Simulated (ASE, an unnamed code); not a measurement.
# How settings change the result for ThTi2O6 (C2/m) (108 atoms)

Aim: see how far forces, energy, pressure and gap of ThTi2O6 (C2/m) (108 atoms) move when the settings change, and what each change costs. A setting counts as converged where the r.m.s. difference of forces stays under 1 % of the r.m.s. force.

Method: Kohn-Sham DFT, PBE, norm-conserving pseudopotentials, plane waves, in the unnamed code.

### Step 1. Set-up

The cell holds 108 atoms: 12 Th, 24 Ti and 72 O. Its edges and angles: a = 9.822 Å, b = 11.472 Å, c = 14.072 Å, α = 90.0°, β = 118.8°, γ = 90.0°. It derives from ThTi2O6 (C2/m), repeated 1×3×2. ThTi2O6, space group C2/m, structure from the Crystallography Open Database, 1 x 3 x 2 conventional cells; every coordinate displaced by a Gaussian of 0.01 Å.

What the set-up can't give: Sampling is at Γ alone, for a cell whose shortest periodic width is 9 Å. Spin–orbit coupling is left out, which matters for the levels of the heavy elements.

### Step 2. Plane-wave single point

This run is the reference for what follows, at a cutoff of 1142.88 eV.

Input file input.yaml:

```yaml
crystal:
  lattice:
    - [9.822, 0.0, 0.0]
    - [0.0, 11.472, 0.0]
    - [-6.78784, 0.0, 12.32665]
  atoms:
    - { symbol: Th, position: [0.00075, 0.0016, 0.00114] }
    - { symbol: Th, position: [0.5009, 0.16598, 0.00014] }
    - { symbol: Ti, position: [0.82186, 0.00015, 0.19713] }
    - { symbol: Ti, position: [0.17916, 0.0006, 0.30269] }
    - { symbol: Ti, position: [0.32155, 0.16671, 0.19674] }
    - { symbol: Ti, position: [0.67977, 0.16711, 0.30341] }
    - { symbol: O, position: [0.79654, 0.16583, 0.20566] }
    - { symbol: O, position: [0.20117, 0.16665, 0.29446] }
    - { symbol: O, position: [0.29731, 0.00086, 0.20648] }
    - { symbol: O, position: [0.70137, 0.00015, 0.29442] }
    - { symbol: O, position: [0.97457, 0.99897, 0.15734] }
    - { symbol: O, position: [0.02558, 0.99937, 0.34436] }
    - { symbol: O, position: [0.475, 0.16717, 0.15758] }
    - { symbol: O, position: [0.52568, 0.16679, 0.3431] }
    - { symbol: O, position: [0.6604, 0.99963, 0.05901] }
    - { symbol: O, position: [0.33948, 0.00026, 0.44146] }
    - { symbol: O, position: [0.16028, 0.16647, 0.05954] }
    - { symbol: O, position: [0.83893, 0.16603, 0.44157] }
    - { symbol: Th, position: [1.0e-05, 0.00026, 0.50022] }
    - { symbol: Th, position: [0.50252, 0.1672, 0.49983] }
    - { symbol: Ti, position: [0.82152, 0.99957, 0.69676] }
    - { symbol: Ti, position: [0.17841, 0.00035, 0.80134] }
    - { symbol: Ti, position: [0.32132, 0.16577, 0.69658] }
    - { symbol: Ti, position: [0.67596, 0.16615, 0.80204] }
    - { symbol: O, position: [0.79781, 0.16438, 0.70602] }
    - { symbol: O, position: [0.2013, 0.16617, 0.7941] }
    - { symbol: O, position: [0.29735, 6.0e-05, 0.70511] }
    - { symbol: O, position: [0.70036, 0.99941, 0.79374] }
    - { symbol: O, position: [0.976, 0.00169, 0.65729] }
    - { symbol: O, position: [0.02646, 0.00074, 0.84264] }
    - { symbol: O, position: [0.47308, 0.1677, 0.65685] }
    - { symbol: O, position: [0.52615, 0.16561, 0.84386] }
    - { symbol: O, position: [0.6601, 0.99872, 0.55842] }
    - { symbol: O, position: [0.33945, 0.00044, 0.94102] }
    - { symbol: O, position: [0.15943, 0.16642, 0.55855] }
    - { symbol: O, position: [0.84134, 0.16578, 0.94117] }
    - { symbol: Th, position: [0.00201, 0.33406, 0.00025] }
    - { symbol: Th, position: [0.49916, 0.50147, 0.99952] }
    - { symbol: Ti, position: [0.82072, 0.33281, 0.19744] }
    - { symbol: Ti, position: [0.17731, 0.33281, 0.30302] }
    - { symbol: Ti, position: [0.32177, 0.50019, 0.19737] }
    - { symbol: Ti, position: [0.6792, 0.50067, 0.30345] }
    - { symbol: O, position: [0.79747, 0.49963, 0.20571] }
    - { symbol: O, position: [0.20316, 0.49978, 0.29483] }
    - { symbol: O, position: [0.29675, 0.33267, 0.20596] }
    - { symbol: O, position: [0.70168, 0.33454, 0.29426] }
    - { symbol: O, position: [0.97168, 0.33252, 0.15657] }
    - { symbol: O, position: [0.02488, 0.33422, 0.34271] }
    - { symbol: O, position: [0.47394, 0.49934, 0.15687] }
    - { symbol: O, position: [0.52691, 0.49905, 0.34394] }
    - { symbol: O, position: [0.65984, 0.33256, 0.05823] }
    - { symbol: O, position: [0.33923, 0.33347, 0.4399] }
    - { symbol: O, position: [0.15971, 0.49903, 0.05776] }
    - { symbol: O, position: [0.83948, 0.50244, 0.4416] }
    - { symbol: Th, position: [0.99958, 0.33431, 0.49906] }
    - { symbol: Th, position: [0.50071, 0.49927, 0.49987] }
    - { symbol: Ti, position: [0.82108, 0.33111, 0.69774] }
    - { symbol: Ti, position: [0.17698, 0.3322, 0.80273] }
    - { symbol: Ti, position: [0.32137, 0.50111, 0.69762] }
    - { symbol: Ti, position: [0.67821, 0.50014, 0.80226] }
    - { symbol: O, position: [0.79866, 0.49936, 0.7054] }
    - { symbol: O, position: [0.20109, 0.49866, 0.79415] }
    - { symbol: O, position: [0.29844, 0.33363, 0.7064] }
    - { symbol: O, position: [0.69897, 0.33311, 0.79301] }
    - { symbol: O, position: [0.97657, 0.33389, 0.65916] }
    - { symbol: O, position: [0.02765, 0.33439, 0.8438] }
    - { symbol: O, position: [0.47389, 0.50074, 0.65784] }
    - { symbol: O, position: [0.52599, 0.50151, 0.84293] }
    - { symbol: O, position: [0.66089, 0.33214, 0.5586] }
    - { symbol: O, position: [0.33839, 0.33393, 0.94165] }
    - { symbol: O, position: [0.1604, 0.50009, 0.5585] }
    - { symbol: O, position: [0.83875, 0.50111, 0.94062] }
    - { symbol: Th, position: [0.00013, 0.66692, 0.99865] }
    - { symbol: Th, position: [0.50019, 0.83278, 0.99971] }
    - { symbol: Ti, position: [0.82101, 0.66784, 0.19653] }
    - { symbol: Ti, position: [0.17794, 0.66572, 0.30176] }
    - { symbol: Ti, position: [0.32256, 0.83244, 0.19778] }
    - { symbol: Ti, position: [0.67673, 0.83383, 0.30083] }
    [... 24 atom lines left out ...]
    - { symbol: O, position: [0.47256, 0.83337, 0.6558] }
    - { symbol: O, position: [0.52556, 0.83186, 0.84267] }
    - { symbol: O, position: [0.65933, 0.66695, 0.55722] }
    - { symbol: O, position: [0.34332, 0.66507, 0.94291] }
    - { symbol: O, position: [0.15941, 0.83393, 0.55795] }
    - { symbol: O, position: [0.84003, 0.83258, 0.94216] }
kpoints:
  mp_grid: { grid: [1, 1, 1] }
hamiltonian:
  xc: pbe
  pseudopotentials: { kind: nc, accuracy: standard }
scf:
  occupations: { method: fixed }
output:
  forces: true
  stress: true
  populations: intrinsic
  dos:
    method: { smearing: { sigma: 0.1 } }
    de: 0.1
    projected: { site_lists: { O: [O], Th: [Th], Ti: [Ti] } }
  eigenvalues: true
  write_density: true
  write_potential: true
  volumetric_format: npy
```

The run is started by

```sh
$ dft run input.yaml --threads 4 --pin off --max-ram 15872MiB --backend cpu --events-out ev --progress --plain --runs-dir out
```

Numbers of over 12 decimals in the logs are rounded to 6 here.

The program printed:

```text
Th: projections on atomic orbitals take those of the free atom [Xe 4f14] 5d10 5f0 6s2 6p6 6d2 7s2, of charge +0.00 (hamiltonian.pseudopotentials.projection_atoms)
Engine: dft, x86_64-unknown-linux-gnu
Pseudopotentials: kind: nc
Pseudopotential: Th, nc, valence charge 22, recommended cutoff 950 eV (normal), Th.nc.paw
Pseudopotential: Ti, nc, valence charge 12, recommended cutoff 1142.878222 eV (normal), Ti.nc.paw (PseudoDojo's, or run here from an input of PseudoDojo's; its table is named by hamiltonian.pseudopotentials.accuracy)
Pseudopotential: O, nc, valence charge 6, recommended cutoff 1142.878222 eV (normal), O.nc.paw (PseudoDojo's, or run here from an input of PseudoDojo's; its table is named by hamiltonian.pseudopotentials.accuracy)
Functional definition: PBE
  parameter kappa = 0.804
  parameter beta = 0.066725
  exchange = pbe_x(kappa = kappa, mu = beta*pi^2/3)
  correlation = pbe_c(beta = beta)
Crystal: 108 atoms, lattice volume = 1388.942 Å³
Basis set: ecut = 1142.878222 eV, 121763 PW (Γ), exchange–correlation on 240×256×320 points (8 copies of the dense FFT grid, shifted against one another)
Bands: 600, of which v1, the nominal top of the filled ones, is band 492 counted from 1 (491 counted from 0)
Symmetry: 1 space group operations
Space group: P1 (ITA 1), of the structure as read, at distance tolerance 1.1e-4 Å
k-points: 1
Non-local potential: Th, projectors of the file, l = 0: 2, l = 1: 2, l = 2: 2, l = 3: 2
Non-local potential: Ti, projectors of the file, l = 0: 2, l = 1: 2, l = 2: 2
Non-local potential: O, projectors of the file, l = 0: 2, l = 1: 2, l = 2: 1
Initial density: superposition of atomic densities (chi_scale 0.1, normalization cell, long waves kept (reshape's long-wave potential 0.11 eV rms))
Initial wavefunctions: pseudopotential atomic-orbital guess
Functional: x = pbe(κ = 0.804, μ = 0.219515), c = pbe(β = 0.066725)
SCF iter   1: F=—  HF=-128058.696971 eV  |F-HF|=—  |Δ(HF+E_count)|=         —  Δρ=9.88e-2  dr2=2.70e2  ethr=3.10e-3  ⟨swp⟩=5.0  Hψ=2025  notcnv=0  defer=80
preconditioner: auto → Resta (q_TF=auto, 2.576 Å⁻¹)  ε∞=8.3  [insulator: Δε(μ)=1.143 eV  Ē_g=9.367 eV  n_scr=400 (ndim 8)  ℏωp=25.4 eV  f_vac=0.001  ε∞_Penn≈8.3]
SCF iter   2: F=—  HF=-128014.434118 eV  |F-HF|=—  |Δ(HF+E_count)|=    4.43e1  Δρ=3.96e-2  dr2=2.62e1  ethr=3.10e-3  ⟨swp⟩=4.0  Hψ=1203  notcnv=0  defer=101
SCF iter   3: F=—  HF=-128009.322579 eV  |F-HF|=—  |Δ(HF+E_count)|=    5.11e0  Δρ=2.39e-2  dr2=8.64e0  ethr=2.66e-3  ⟨swp⟩=2.0  Hψ=793  notcnv=0  defer=105
SCF iter   4: F=—  HF=-128008.160426 eV  |F-HF|=—  |Δ(HF+E_count)|=    1.16e0  Δρ=1.09e-2  dr2=2.65e0  ethr=8.78e-4  ⟨swp⟩=3.0  Hψ=1019  notcnv=0  defer=104
SCF iter   5: F=—  HF=-128007.910886 eV  |F-HF|=—  |Δ(HF+E_count)|=   2.50e-1  Δρ=4.02e-3  dr2=2.64e-1  ethr=2.70e-4  ⟨swp⟩=2.0  Hψ=814  notcnv=0  defer=105
SCF iter   6: F=—  HF=-128008.041005 eV  |F-HF|=—  |Δ(HF+E_count)|=   1.30e-1  Δρ=2.67e-3  dr2=9.24e-2  ethr=2.68e-5  ⟨swp⟩=2.0  Hψ=817  notcnv=0  defer=106
SCF iter   7: F=—  HF=-128008.066864 eV  |F-HF|=—  |Δ(HF+E_count)|=   2.59e-2  Δρ=8.30e-4  dr2=1.17e-2  ethr=9.39e-6  ⟨swp⟩=3.0  Hψ=952  notcnv=0  defer=106
SCF iter   8: F=—  HF=-128008.075425 eV  |F-HF|=—  |Δ(HF+E_count)|=   8.56e-3  Δρ=2.42e-4  dr2=7.77e-4  ethr=1.18e-6  ⟨swp⟩=2.0  Hψ=993  notcnv=0  defer=106
SCF iter   9: F=—  HF=-128008.076219 eV  |F-HF|=—  |Δ(HF+E_count)|=   7.95e-4  Δρ=1.52e-4  dr2=2.89e-4  ethr=7.90e-8  ⟨swp⟩=3.0  Hψ=932  notcnv=0  defer=105
SCF iter  10: F=—  HF=-128008.076258 eV  |F-HF|=—  |Δ(HF+E_count)|=   3.86e-5  Δρ=5.07e-5  dr2=3.08e-5  ethr=2.93e-8  ⟨swp⟩=3.0  Hψ=928  notcnv=0  defer=103
SCF iter  11: F=—  HF=-128008.085429 eV  |F-HF|=—  |Δ(HF+E_count)|=   9.17e-3  Δρ=1.53e-5  dr2=2.96e-6  ethr=3.13e-9  ⟨swp⟩=2.0  Hψ=894  notcnv=0  defer=101
SCF iter  12: F=—  HF=-128008.085431 eV  |F-HF|=—  |Δ(HF+E_count)|=   2.22e-6  Δρ=1.31e-5  dr2=2.15e-6  ethr=3.01e-10  ⟨swp⟩=4.0  Hψ=1093  notcnv=0  defer=101
SCF iter  13: F=—  HF=-128008.085431 eV  |F-HF|=—  |Δ(HF+E_count)|=   6.06e-8  Δρ=2.85e-6  dr2=1.10e-7  ethr=2.18e-10  ⟨swp⟩=2.0  Hψ=811  notcnv=0  defer=101
SCF iter  14: F=-128008.085431 eV  HF=-128008.085431 eV  |F-HF|=3.06e-10  |Δ(HF+E_count)|=   1.05e-7  Δρ=1.39e-6  dr2=2.83e-8  ethr=1.02e-11  ⟨swp⟩=48.0  Hψ=10743  notcnv=0
SCF 1 converged in 14 iterations: F = -128008.085431 eV  dr2 = 2.83e-8
SCF converged after 14 iterations
Free energy (F): -128008.085431 eV
Harris-Foulkes:  -128008.085431 eV  (|F-HF|=3.06e-10)
Internal energy: -128008.085431 eV  (E = F + TS)
E sigma→0 (E₀):  -128008.085431 eV
Fermi energy:    9.379506 eV
--- Per-component energies (eV) ---
  E_band       = -12982.893223
  E_kinetic    = 56815.356486
  E_local      = -103641.048514  (includes V_loc(G=0)·N_el)
  E_nonlocal   = -9039.086586
  E_hartree    = 32295.181079
  E_xc         = -19815.040513
  E_vxc        = -21708.477532  (∫ρ·V_xc dr)
  E_ewald      = -84623.447382
  E_smearing   = -0.000000  (= −TS)
  E_closure    = 0.000000  (closes the sum)
  Σ components = -128008.085431   (vs F -128008.085431, Δ=0.00e0)
--- Forces (eV/Å), atoms counted from 1 ---
  atom   1  Th     0.14378566    -0.27456728    -0.17708706
  atom   2  Th    -0.22205646     0.34705872     0.03723279
  atom   3  Ti     0.97820162     0.01263825     1.04994150
  atom   4  Ti    -1.12641548    -0.19304852    -0.45242372
  atom   5  Ti     1.06053092     0.06680095     1.09215430
  atom   6  Ti    -1.12384913    -0.08255746    -0.95623839
  atom   7  O     -1.23254640     0.06069715     0.25693823
  atom   8  O      1.25177822     0.09346563    -0.24024409
  atom   9  O     -1.23273851    -0.31446791     0.09538758
  atom  10  O      1.31090026    -0.00259486    -0.32107355
  atom  11  O      0.94060980     0.08097548    -1.06667579
  atom  12  O     -0.79867679     0.07412082     0.69637213
  atom  13  O      0.93964984    -0.02030023    -1.09133054
  atom  14  O     -0.93164929     0.02050758     1.07686724
[...]
atom 107  O     -0.82531458    -0.18640704    -0.79591855
  atom 108  O      0.90935088     0.12098576     1.27922297
  max |Σ_I F_I| component: 9.48e-6 eV/Å
--- Stress (GPa, compression-positive) ---
        1.285139       0.092558       2.469532
        0.092558       4.618381      -0.016275
        2.469532      -0.016275       6.355123
  P = ⅓ Tr σ = 4.0862 GPa (40.862 kbar)
--- Band table (eV) ---
  k-point 0: bands = ["-71.7266", "-71.7160", "-71.7149", "-71.7016", [... 584 levels ...], "14.7201", "14.7229", "14.7287", "14.7409", "14.7516", "14.7682", "14.7827", "14.8007", "14.8200", "14.8413", "14.8546", "14.8622"]
--- intrinsic populations: 108 sites ---
  site symbol       q [e]
     0     Th     20.7972
     1     Th     20.8029
     2     Ti     10.6630
[...]
107      O      6.5655
  spilling = 0.000000 (of n_electrons = 984.000000)
```

Wall time 2.1 min (4 threads of AMD EPYC 9R14 (Zen 4), shared host); peak memory 7.9 GiB.

Numbers from this run:

- free energy: -128008.0854 eV
- free energy per atom: -1185.2601 eV/atom
- SCF cycles: 14
- pressure: 4.086 GPa
- r.m.s. force component: 0.7668 eV/Å
- longest force: 2.037 eV/Å
- Fermi energy: 9.38 eV
- gap (highest filled to lowest empty level): 3.26 eV

The r.m.s. force component of 0.77 eV/Å and the pressure of 4.1 GPa set the scale for the differences below.

### Step 3. Cutoff 685 eV

A lower cutoff means fewer plane waves; the question is what that does to the forces. It goes from 1142.88 to 685 eV.

input.yaml, the sections that differ from step 2:

```yaml
output:
  forces: true
  stress: true
  eigenvalues: true
basis:
  ecutwfc: "685 eV"
# crystal, kpoints, hamiltonian, scf: as in step 2
```

The program printed:

```text
Warning: basis.ecutwfc = 685 eV is below the records' recommended 1142.878222 eV, and the density's cutoff is lower with it unless basis.ecutrho_ratio is high enough to keep the records' density cutoff: compare with a run at a higher cutoff
[...]
Crystal: 108 atoms, lattice volume = 1388.942 Å³
Basis set: ecut = 685 eV, 56533 PW (Γ), exchange–correlation on 180×200×250 points (8 copies of the dense FFT grid, shifted against one another)
Bands: 600, of which v1, the nominal top of the filled ones, is band 492 counted from 1 (491 counted from 0)
Symmetry: 1 space group operations
[...]
k-points: 1
[...]
SCF iter   1: F=—  HF=-128002.519939 eV  |F-HF|=—  |Δ(HF+E_count)|=         —  Δρ=1.02e-1  dr2=2.67e2  ethr=3.10e-3  ⟨swp⟩=4.0  Hψ=1855  notcnv=0  defer=97
[...]
SCF iter   3: F=—  HF=-127954.113031 eV  |F-HF|=—  |Δ(HF+E_count)|=    4.95e0  Δρ=2.39e-2  dr2=8.09e0  ethr=2.65e-3  ⟨swp⟩=2.0  Hψ=789  notcnv=0  defer=74
automatic band count: iteration 3 solves 570 bands in place of 600: the levels show a gap, and the empty bands left out lie too high to hold charge; the band table lists the bands solved (type scf.n_extra_bands for more)
SCF iter   4: F=—  HF=-127953.014907 eV  |F-HF|=—  |Δ(HF+E_count)|=    1.10e0  Δρ=1.01e-2  dr2=2.37e0  ethr=8.22e-4  ⟨swp⟩=3.0  Hψ=984  notcnv=0  defer=74
SCF iter   5: F=—  HF=-127952.807465 eV  |F-HF|=—  |Δ(HF+E_count)|=   2.07e-1  Δρ=3.98e-3  dr2=2.38e-1  ethr=2.41e-4  ⟨swp⟩=2.0  Hψ=818  notcnv=0  defer=75
[...]
SCF iter  13: F=—  HF=-127952.949767 eV  |F-HF|=—  |Δ(HF+E_count)|=   6.55e-8  Δρ=2.69e-6  dr2=1.11e-7  ethr=1.20e-10  ⟨swp⟩=2.0  Hψ=754  notcnv=0  defer=71
SCF iter  14: F=-127952.949767 eV  HF=-127952.949767 eV  |F-HF|=6.27e-9  |Δ(HF+E_count)|=   6.41e-8  Δρ=1.49e-6  dr2=2.86e-8  ethr=1.02e-11  ⟨swp⟩=34.0  Hψ=4294  notcnv=0
SCF 1 converged in 14 iterations: F = -127952.949767 eV  dr2 = 2.86e-8
SCF converged after 14 iterations
Free energy (F): -127952.949767 eV
[...]
Internal energy: -127952.949767 eV  (E = F + TS)
E sigma→0 (E₀):  -127952.949767 eV
Fermi energy:    9.426723 eV
[...]
Σ components = -127952.949767   (vs F -127952.949767, Δ=0.00e0)
--- Forces (eV/Å), atoms counted from 1 ---
  atom   1  Th     0.13081644    -0.21536511    -0.16092434
  atom   2  Th    -0.20308677     0.33426611     0.03114391
  atom   3  Ti     0.94818152    -0.00639016     1.27468246
  atom   4  Ti    -1.03856191    -0.20064383    -0.69086064
[...]
atom 108  O      0.92643596     0.10171660     1.32768727
  max |Σ_I F_I| component: 2.78e-5 eV/Å
--- Stress (GPa, compression-positive) ---
        1.388063       0.077099       2.512364
        0.077099       5.020680      -0.028616
        2.512364      -0.028616       6.343979
  P = ⅓ Tr σ = 4.2509 GPa (42.509 kbar)
--- Band table (eV) ---
[...]
```

The job ended after 33 s (4 threads; peak memory 4 GiB).

The program notes that the cutoff lies under the one recommended for these potentials.

Forces differ from the reference by 84 meV/Å r.m.s., 11 % of their size, far over a tolerance of 1 %; the energy by +511 meV/atom, the pressure by +0.16 GPa and the gap by +0.080 eV.

### Step 4. Cutoff 913 eV

The basis is cut, and this run measures the price in accuracy. It goes from 1142.88 to 913 eV.

Changes to input.yaml since step 3:

```diff
@@ -19,2 +19,2 @@
 basis:
-  ecutwfc: "685 eV"
+  ecutwfc: "913 eV"
```

The program printed:

```text
[...]
Crystal: 108 atoms, lattice volume = 1388.942 Å³
Basis set: ecut = 913 eV, 87043 PW (Γ), exchange–correlation on 200×240×288 points (8 copies of the dense FFT grid, shifted against one another)
Bands: 600, of which v1, the nominal top of the filled ones, is band 492 counted from 1 (491 counted from 0)
Symmetry: 1 space group operations
[...]
k-points: 1
[...]
SCF iter   1: F=—  HF=-128056.391215 eV  |F-HF|=—  |Δ(HF+E_count)|=         —  Δρ=9.92e-2  dr2=2.72e2  ethr=3.10e-3  ⟨swp⟩=5.0  Hψ=2025  notcnv=0  defer=80
[...]
SCF iter   5: F=—  HF=-128005.544377 eV  |F-HF|=—  |Δ(HF+E_count)|=   2.49e-1  Δρ=4.07e-3  dr2=2.73e-1  ethr=2.69e-4  ⟨swp⟩=2.0  Hψ=814  notcnv=0  defer=75
[...]
SCF iter  13: F=—  HF=-128005.708954 eV  |F-HF|=—  |Δ(HF+E_count)|=   3.04e-8  Δρ=2.65e-6  dr2=1.03e-7  ethr=2.05e-10  ⟨swp⟩=2.0  Hψ=931  notcnv=0  defer=71
SCF iter  14: F=-128005.708954 eV  HF=-128005.708954 eV  |F-HF|=2.27e-9  |Δ(HF+E_count)|=   1.00e-7  Δρ=1.24e-6  dr2=2.04e-8  ethr=1.02e-11  ⟨swp⟩=36.0  Hψ=4974  notcnv=0
SCF 1 converged in 14 iterations: F = -128005.708954 eV  dr2 = 2.04e-8
SCF converged after 14 iterations
Free energy (F): -128005.708954 eV
[...]
Internal energy: -128005.708954 eV  (E = F + TS)
E sigma→0 (E₀):  -128005.708954 eV
Fermi energy:    9.379507 eV
[...]
Σ components = -128005.708954   (vs F -128005.708954, Δ=0.00e0)
--- Forces (eV/Å), atoms counted from 1 ---
  atom   1  Th     0.14399447    -0.27499619    -0.17739707
  atom   2  Th    -0.22233000     0.34729034     0.03750080
  atom   3  Ti     0.97904458     0.01399256     1.03645121
  atom   4  Ti    -1.12808906    -0.19221151    -0.43725782
[...]
atom 108  O      0.90711242     0.12131652     1.27130286
  max |Σ_I F_I| component: 1.25e-5 eV/Å
--- Stress (GPa, compression-positive) ---
        1.194415       0.092913       2.494021
        0.092913       4.606494      -0.016719
        2.494021      -0.016719       6.320135
  P = ⅓ Tr σ = 4.0403 GPa (40.403 kbar)
--- Band table (eV) ---
[...]
```

It took 50 s on 4 threads; peak memory 5.7 GiB; 3.2 min of CPU time.

Forces differ from the reference by 6.0 meV/Å r.m.s., 0.78 % of their size, within a tolerance of 1 %; the energy by +22 meV/atom and the pressure by -0.046 GPa.

(Continued in part 2 of 3.)

[Logs are printed without paths, hosts, clocks, repeated set-up lines and the standing remarks that a program may print on its own settings, such as how far it seeks lower states.]

[Hosts, paths, dates, database ids (printed as entryN), source tags and the programs' standing remarks are cut or masked in the printed files.]
